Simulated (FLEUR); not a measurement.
**Collinear magnetic orders of TmBrO monolayer with FLEUR**

Aim: find out whether TmBrO monolayer carries moments, and which collinear order costs least.

Main program and level: FLEUR MaX-R8.1; PBE with U = 3.6 eV on Tm f; all-electron FLAPW film, Dirac cores, scalar-relativistic bands.

### 1. Starting point

The cell holds 6 atoms: 2 Tm, 2 Br and 2 O. Cell: a = 3.765 Å, b = 3.765 Å, c = 20.513 Å, α = 90.0°, β = 90.0°, γ = 90.0°. It derives from TmBrO. one layer cut from the bulk crystal, unrelaxed. Vacuum lies along c.

Structure file:

```cif
data_structure
_symmetry_space_group_name_H-M 'P 1'
_symmetry_Int_Tables_number 1
_cell_length_a 3.7646
_cell_length_b 3.7646
_cell_length_c 20.5126
_cell_angle_alpha 90.000
_cell_angle_beta 90.000
_cell_angle_gamma 90.000
_cell_volume 290.71
loop_
_atom_site_label
_atom_site_type_symbol
_atom_site_fract_x
_atom_site_fract_y
_atom_site_fract_z
_atom_site_occupancy
Tm1 Tm 0.00000 0.50000 0.55366 1
Tm2 Tm 0.50000 0.00000 0.44634 1
Br3 Br 0.50000 0.00000 0.63437 1
O4 O 0.00000 0.00000 0.50000 1
O5 O 0.50000 0.50000 0.50000 1
Br6 Br 0.00000 0.50000 0.36563 1
```

The settings of this session are cheaper than careful work needs (see the inputs), so it shows what such settings give, not the properties of the crystal.

### 2. Run 1 (ferro ++)

The parallel start comes first: it shows whether parallel moments hold. A Hubbard U acts on the open shell, since semilocal functionals spread its electrons too much.

The file n_mmp_mat seeds the f occupations with whole cubic orbitals by Hund's first rule, so that the U acts from the first pass. inpgen writes inp.xml from crystal.txt; cutoffs, mixing, functional, smearing and local orbitals are then set in the file. The k list default-1 (kpts.xml, not shown) is a Γ-centred 4×4×1 mesh; where the ranks do not divide the number of points, some are split in two of half the weight.

inp.xml reads:

```
<?xml version="1.0" encoding="UTF-8" standalone="no"?>
<fleurInput fleurInputVersion="0.39">
   <comment>
      TmBrO
   </comment>
   <calculationSetup>
      <cutoffs Kmax="4.26" Gmax="12.8" GmaxXC="12.8" numbands="0"/>
      <scfLoop itmax="130" minDistance="0.0001" maxIterBroyd="15" imix="Anderson" alpha="0.1" precondParam="0.0" spinf="2.0" sdNocoIR="T"/>
      <coreElectrons ctail="T" frcor="F" kcrel="0" coretail_lmax="0"/>
      <xcFunctional name="pbe" relativisticCorrections="F"/>
      <magnetism jspins="2"/>
      <soc l_soc="F" theta="0.0" phi="0.0" spav="F"/>
      <expertModes spex="0" secvar="F"/>
      <geometryOptimization l_f="F" forcealpha="1.0" forcemix="BFGS" epsdisp="0.00001" epsforce="0.00001"/>
      <ldaU l_linMix="F" mixParam="0.05" spinf="1.0"/>
   </calculationSetup>
   <cell>
      <bzIntegration valenceElectrons="72.0" mode="hist" fermiSmearingEnergy="0.00293995">
         <kPointListSelection listName="default-1"/>
         <xi:include xmlns:xi="http://www.w3.org/2001/XInclude" href="kpts.xml"> </xi:include>
      </bzIntegration>
      <xi:include xmlns:xi="http://www.w3.org/2001/XInclude" href="sym.xml"> </xi:include>
      <filmLattice scale="1.0" dVac="16.82" dTilda="19.32">
         <bravaisMatrixFilm>
            <row-1>    7.1140629686691597     0.0000000000000000</row-1>
            <row-2>    0.0000000000000000     7.1140629686691597</row-2>
         </bravaisMatrixFilm>
         <vacuumEnergyParameters vacuum="1" spinUp="-.25" spinDown="-.25"/>
      </filmLattice>
   </cell>
   <atomSpecies>
      <species name="Thulium (T2.002" element="Tm" atomicNumber="69">
         <mtSphere radius="2.5" gridPoints="827" logIncrement="0.016"/>
         <atomicCutoffs lmax="10" lnonsphr="8"/>
         <electronConfig flipSpins="F">
            <coreConfig>(1s1/2) (2s1/2) (2p1/2) (2p3/2) (3s1/2) (3p1/2) (3p3/2) (4s1/2) (3d3/2) (3d5/2) (4p1/2) (4p3/2) (4d3/2) (4d5/2)</coreConfig>
            <valenceConfig>(5s1/2) (5p1/2) (5p3/2) (6s1/2) (4f5/2) (4f7/2)</valenceConfig>
            <stateOccupation state="(4f5/2)" spinUp="3.0" spinDown="2.5714285714286"/>
            <stateOccupation state="(4f7/2)" spinUp="4.0" spinDown="3.4285714285714"/>
         </electronConfig>
         <energyParameters s="6" p="6" d="5" f="4"/>
         <ldaU l="3" U="3.6" J="0.0" l_amf="F"/>
         <lo type="SCLO" l="0" n="5" eDeriv="0"/>
         <lo type="SCLO" l="1" n="5" eDeriv="0"/>
      </species>
      <species name="Bromine (Br)" element="Br" atomicNumber="35">
         <mtSphere radius="2.8" gridPoints="925" logIncrement="0.014"/>
         <atomicCutoffs lmax="10" lnonsphr="8"/>
         <electronConfig flipSpins="F">
            <coreConfig>(1s1/2) (2s1/2) (2p1/2) (2p3/2) (3s1/2) (3p1/2) (3p3/2) (3d3/2) (3d5/2)</coreConfig>
            <valenceConfig>(4s1/2) (4p1/2) (4p3/2)</valenceConfig>
            <stateOccupation state="(4p1/2)" spinUp="0.833333" spinDown="0.833333"/>
            <stateOccupation state="(4p3/2)" spinUp="1.666667" spinDown="1.666667"/>
         </electronConfig>
         <energyParameters s="4" p="4" d="4" f="4"/>
      </species>
      <species name="Oxygen (O)" element="O" atomicNumber="8">
         <mtSphere radius="1.41" gridPoints="467" logIncrement="0.023"/>
         <atomicCutoffs lmax="6" lnonsphr="4"/>
         <electronConfig flipSpins="F">
            <coreConfig>(1s1/2)</coreConfig>
            <valenceConfig>(2s1/2) (2p1/2) (2p3/2)</valenceConfig>
            <stateOccupation state="(2p1/2)" spinUp="0.666667" spinDown="0.666667"/>
            <stateOccupation state="(2p3/2)" spinUp="1.333333" spinDown="1.333333"/>
         </electronConfig>
         <energyParameters s="2" p="2" d="3" f="4"/>
      </species>
   </atomSpecies>
   <atomGroups>
      <atomGroup species="Thulium (T2.002">
         <filmPos label="                   1">-1.000/4.000 1.000/4.000 2.0799133658</filmPos>
         <filmPos label="                   2">1.000/4.000 -1.000/4.000 -2.0799133658</filmPos>
         <force calculate="T" relaxXYZ="TTT"/>
      </atomGroup>
      <atomGroup species="Bromine (Br)">
         <filmPos label="                   3">1.000/4.000 -1.000/4.000 5.2086020271</filmPos>
         <filmPos label="                   6">-1.000/4.000 1.000/4.000 -5.2086020271</filmPos>
         <force calculate="T" relaxXYZ="TTT"/>
      </atomGroup>
      <atomGroup species="Oxygen (O)">
         <filmPos label="                   4">-1.000/4.000 -1.000/4.000 .0000000000</filmPos>
         <filmPos label="                   5">1.000/4.000 1.000/4.000 .0000000000</filmPos>
         <force calculate="T" relaxXYZ="TTT"/>
      </atomGroup>
   </atomGroups>
   <output dos="F" band="F" slice="F">
      <bandDOS minEnergy="-.5*Htr" maxEnergy="0.5*Htr" sigma="0.015" storeEVData="T"/>
      <plotting iplot="0" polar="F">
         <plot TwoD="T" vec1="  1.0  0.0  0.0" vec2="  0.0  1.0  0.0" vec3="  0.0  0.0  1.0" zero="  0.0  0.0 -0.5" file="plot"/>
      </plotting>
      <moessbauerParams electricFieldGradient="F" isomerShift="F" coreHyperfine="F" valenceHyperfine="F"/>
   </output>
</fleurInput>
```

crystal.txt reads:

```
TmBrO
&input film=T cartesian=F /
3.76460000000  0.00000000000  0.00000000000
0.00000000000  3.76460000000  0.00000000000
0.00000000000  0.00000000000  1.00000000000
1.8897261246
1.0 1.0 1.0

6
69 0.00000000000  0.50000000000  2.07991336585 : 2.002
69 0.50000000000  0.00000000000  -2.07991336585 : 2.002
35 0.50000000000  0.00000000000  5.20860202713
8 0.00000000000  0.00000000000  0.00000000000
8 0.50000000000  0.50000000000  0.00000000000
35 0.00000000000  0.50000000000  -5.20860202713

&kpt div1=4 div2=4 div3=1 gamma=T /
```

Run with:

```console
> OMP_NUM_THREADS=1 inpgen -f crystal.txt > inpgen.log  # inp.xml is then edited as shown
> OMP_NUM_THREADS=2 mpirun -n 2 fleur_MPI > fleur.log
```

The program printed:

```text
Welcome to FLEUR        (www.flapw.de)
      MaX-Release 8.1          (www.max-centre.eu)

 ========== k-point set info ==========
 Selected k-point list: default-1
 k-point list type: mesh
 4 x 4 x 1
 Number of k points: 6

 ------------Calculation Setup---------------------------
 Number of MPI-tasks      :            2
 Number of PE/node        :            2
 Number of OMP-threads    :            2
 k-points in parallel     :            2
 pe's per k-point         :            1
 No of k-point loops      :            3
 Eigenvalue solver        :       lapack
 Number of basis functions:         1322
 Approximate size of matrices (H+S) per k-point:         0.026 GB
 --------------------------------------------------------
 Iteration:     1   Distance:      48.67340773 me/bohr^3
 Iteration:     2   Distance:      39.97293054 me/bohr^3
 Iteration:     3   Distance:      31.22943944 me/bohr^3
 Iteration:     4   Distance:      28.80783409 me/bohr^3
 Iteration:     5   Distance:      20.05257988 me/bohr^3
 Iteration:     6   Distance:      14.92280184 me/bohr^3
 Iteration:     7   Distance:       8.92109114 me/bohr^3
 Iteration:     8   Distance:       8.97513330 me/bohr^3
 Iteration:     9   Distance:       6.15037152 me/bohr^3
 Iteration:    10   Distance:       6.48493367 me/bohr^3
 Iteration:    11   Distance:       4.61906279 me/bohr^3
 Iteration:    12   Distance:       4.73059008 me/bohr^3
 Iteration:    13   Distance:       5.03859353 me/bohr^3
 Iteration:    14   Distance:       2.72250012 me/bohr^3
 Iteration:    15   Distance:       1.81452195 me/bohr^3
 Iteration:    16   Distance:       1.60141189 me/bohr^3
 Iteration:    17   Distance:       1.00578114 me/bohr^3
 Iteration:    18   Distance:       0.27058143 me/bohr^3
 Iteration:    19   Distance:       0.16344787 me/bohr^3
 Iteration:    20   Distance:       0.08011771 me/bohr^3
 Iteration:    21   Distance:       0.03276373 me/bohr^3
 Iteration:    22   Distance:       0.01777892 me/bohr^3
 Iteration:    23   Distance:       0.02308808 me/bohr^3
 Iteration:    24   Distance:       0.00642022 me/bohr^3
 Iteration:    25   Distance:       0.00275102 me/bohr^3
 Iteration:    26   Distance:       0.00121339 me/bohr^3
 Iteration:    27   Distance:       0.00070330 me/bohr^3
 Iteration:    28   Distance:       0.00021605 me/bohr^3
 Iteration:    29   Distance:       0.00013700 me/bohr^3
 Iteration:    30   Distance:       0.00009154 me/bohr^3

 ********************************************************************
 Run finished successfully
 Stop message:
   all done
 ********************************************************************

--- out.xml (last complete iteration) ---
<iteration numberForCurrentRun="   30" overallNumber="   30">
         [... left out ...]
         <bandgap value="1.4163720230" units="eV"/>
         <sumValenceSingleParticleEnergies value="-45.6545416508" units="Htr"/>
         <FermiEnergy value="-0.2667925086" units="Htr"/>
         <valenceDensity>
            <mtCharges spin="1">
               <mtCharge atomType="1" total="11.3620142" s="1.0609689" p="2.9659113" d="0.3252156" f="6.9952746"/>
               <mtCharge atomType="2" total="3.2232244" s="0.9398524" p="2.2656634" d="0.0137815" f="0.0028638"/>
               <mtCharge atomType="3" total="2.3095248" s="0.7030192" p="1.6036211" d="0.0024561" f="0.0003611"/>
            </mtCharges>
            <mtCharges spin="2">
               <mtCharge atomType="1" total="9.3905795" s="1.0589360" p="2.9594738" d="0.3154797" f="5.0421978"/>
               <mtCharge atomType="2" total="3.2208939" s="0.9398929" p="2.2631156" d="0.0138845" f="0.0029180"/>
               <mtCharge atomType="3" total="2.2911666" s="0.7031393" p="1.5852131" d="0.0024080" f="0.0003430"/>
            </mtCharges>
            <spinDependentCharge spin="1" total="38.0000001" interstitial="4.1621955" mtSpheres="33.7895268" vacuum1="0.0241389"/>
            <spinDependentCharge spin="2" total="34.0000001" interstitial="4.1464126" mtSpheres="29.8052801" vacuum1="0.0241538"/>
            <totalCharge value="72.0000002627"/>
         </valenceDensity>
         [... left out ...]
         <allElectronCharges>
            <spinDependentCharge spin="1" total="114.0000001" interstitial="4.1625748" mtSpheres="109.7891456" vacuum1="0.0241398"/>
            <spinDependentCharge spin="2" total="110.0000001" interstitial="4.1467925" mtSpheres="105.8048982" vacuum1="0.0241547"/>
            <totalCharge value="224.0000002149"/>
         </allElectronCharges>
         <magneticMomentsInMTSpheres units="muBohr">
            <globalMagMoment atomType="1" vec="0.00000   0.00000   1.97144"/>
            <localMagMoment atomType="1" vec="0.00000   0.00000   1.97144"/>
            <globalMagMoment atomType="2" vec="0.00000   0.00000   0.00233"/>
            <localMagMoment atomType="2" vec="0.00000   0.00000   0.00233"/>
            <globalMagMoment atomType="3" vec="0.00000   0.00000   0.01836"/>
            <localMagMoment atomType="3" vec="0.00000   0.00000   0.01836"/>
         </magneticMomentsInMTSpheres>
         <moessbauerParams unitsHFF="kG" unitsIS="e/bohr^3" unitsEFG="Htr/bohr^2">
         </moessbauerParams>
         <totalEnergy value="   -32528.5022531457" units="Htr">
            <sumOfEigenvalues value="   -19841.6964199053">
               <coreElectrons value="-19796.0418782545"/>
               <valenceElectrons value="-45.6545416508"/>
            </sumOfEigenvalues>
            <densityCoulombPotentialIntegral value="-54407.5808587211"/>
            <densityEffectivePotentialIntegral value="-55420.3010110430"/>
            <chargeDenXCDenIntegral value="-775.5295377091"/>
            <FockExchangeEnergyValence value="0.0000000000"/>
            <FockExchangeEnergyCore value="0.0000000000"/>
            <atomTypeDependentContributions atomType="1">
               <electronNucleiInteractionDifferentMTs value="33613.8047717909"/>
               <MadelungTerm value="-40.3308422269"/>
            </atomTypeDependentContributions>
            <atomTypeDependentContributions atomType="2">
               <electronNucleiInteractionDifferentMTs value="6293.0464755370"/>
               <MadelungTerm value="-3.4047531639"/>
            </atomTypeDependentContributions>
            <atomTypeDependentContributions atomType="3">
               <electronNucleiInteractionDifferentMTs value="173.4976215049"/>
               <MadelungTerm value="-5.2868109020"/>
            </atomTypeDependentContributions>
            <dftUCorrection value="-1.5843979117"/>
            <tkbTimesEntropy value="0.0000000000"/>
            <freeEnergy value="-32528.5022531457"/>
            <extrapolationTo0K value="-32528.5022531457"/>
         </totalEnergy>
         <ldaUDensityMatrix>
            <densityMatrixFor spin="1" atomType="1" uIndex="1" l="3" U="3.60000000" J="0.00000000">
               (+0.99973,+0.00000) (+0.00000,+0.00000) (+0.00000,+0.00000) (+0.00000,+0.00000) (+0.00096,+0.00000) (+0.00000,+0.00000) (+0.00000,+0.00000)
               (+0.00000,+0.00000) (+1.00162,+0.00000) (+0.00000,+0.00000) (+0.00000,+0.00000) (+0.00000,+0.00000) (+0.00354,+0.00000) (+0.00000,+0.00000)
               (+0.00000,+0.00000) (+0.00000,+0.00000) (+0.99729,+0.00000) (+0.00000,+0.00000) (+0.00000,+0.00000) (+0.00000,+0.00000) (+0.00096,+0.00000)
               (+0.00000,+0.00000) (+0.00000,+0.00000) (+0.00000,+0.00000) (+0.99801,+0.00000) (+0.00000,+0.00000) (+0.00000,+0.00000) (+0.00000,+0.00000)
               (+0.00096,+0.00000) (+0.00000,+0.00000) (+0.00000,+0.00000) (+0.00000,+0.00000) (+0.99729,+0.00000) (+0.00000,+0.00000) (+0.00000,+0.00000)
               (+0.00000,+0.00000) (+0.00354,+0.00000) (+0.00000,+0.00000) (+0.00000,+0.00000) (+0.00000,+0.00000) (+1.00162,+0.00000) (+0.00000,+0.00000)
               (+0.00000,+0.00000) (+0.00000,+0.00000) (+0.00096,+0.00000) (+0.00000,+0.00000) (+0.00000,+0.00000) (+0.00000,+0.00000) (+0.99973,+0.00000)
            </densityMatrixFor>
            <densityMatrixFor spin="2" atomType="1" uIndex="1" l="3" U="3.60000000" J="0.00000000">
               (+0.64637,+0.00000) (+0.00000,+0.00000) (+0.00000,+0.00000) (+0.00000,+0.00000) (-0.46660,+0.00000) (+0.00000,+0.00000) (+0.00000,+0.00000)
               (+0.00000,+0.00000) (+1.00068,+0.00000) (+0.00000,+0.00000) (+0.00000,+0.00000) (+0.00000,+0.00000) (+0.00371,+0.00000) (+0.00000,+0.00000)
               (+0.00000,+0.00000) (+0.00000,+0.00000) (+0.37550,+0.00000) (+0.00000,+0.00000) (+0.00000,+0.00000) (+0.00000,+0.00000) (-0.46660,+0.00000)
               (+0.00000,+0.00000) (+0.00000,+0.00000) (+0.00000,+0.00000) (+0.99709,+0.00000) (+0.00000,+0.00000) (+0.00000,+0.00000) (+0.00000,+0.00000)
               (-0.46660,+0.00000) (+0.00000,+0.00000) (+0.00000,+0.00000) (+0.00000,+0.00000) (+0.37550,+0.00000) (+0.00000,+0.00000) (+0.00000,+0.00000)
               (+0.00000,+0.00000) (+0.00371,+0.00000) (+0.00000,+0.00000) (+0.00000,+0.00000) (+0.00000,+0.00000) (+1.00068,+0.00000) (+0.00000,+0.00000)
               (+0.00000,+0.00000) (+0.00000,+0.00000) (-0.46660,+0.00000) (+0.00000,+0.00000) (+0.00000,+0.00000) (+0.00000,+0.00000) (+0.64637,+0.00000)
            </densityMatrixFor>
         </ldaUDensityMatrix>
         <ldaUDensityMatrixConvergence>
            <distance spin="1" distance="0.000000"/>
            <distance spin="2" distance="0.000003"/>
         </ldaUDensityMatrixConvergence>
         <densityConvergence units="me/bohr^3">
            <chargeDensity spin="1" distance="0.0000375118"/>
            <chargeDensity spin="2" distance="0.0000589917"/>
            <overallChargeDensity distance="0.0000915376"/>
            <spinDensity distance="0.0000373520"/>
         </densityConvergence>
      </iteration>
```

Wall time 84 s (2 MPI ranks of AMD EPYC 9R45, shared host); peak memory 0.38 GiB.

Spin moment in the muffin-tin sphere by atom:

```csv
atom,spin moment in the muffin-tin sphere (μB)
Tm1,1.97
Tm2,1.97
Br3,0.00
O4,0.02
O5,0.02
Br6,0.00
```

Numbers from this step:

```yaml
free_energy: -885145.6388 eV
program_s_band_gap_on_this_mesh_in_a_metal_only_a_level_spacing: 1.416 eV
magnetization: 4 μB
final_state: ferromagnetic
```

After 30 cycles the largest moment stands at 1.97 μB.

[end of part 1 of 3]

[Logs and program files are shortened in this print: banners, set-up blocks, solver, clock and traceback lines can be left out without a mark of their own.]

[Logs are printed without paths, hosts, clocks, repeated set-up lines and the standing remarks that a program may print on its own settings, such as how far it seeks lower states.]

[Hosts, paths, dates, database ids (printed as entryN), source tags and the programs' standing remarks are cut or masked in the printed files.]

[Where a cell is said to come from a database of computed structures, the database is the Materials Project.]
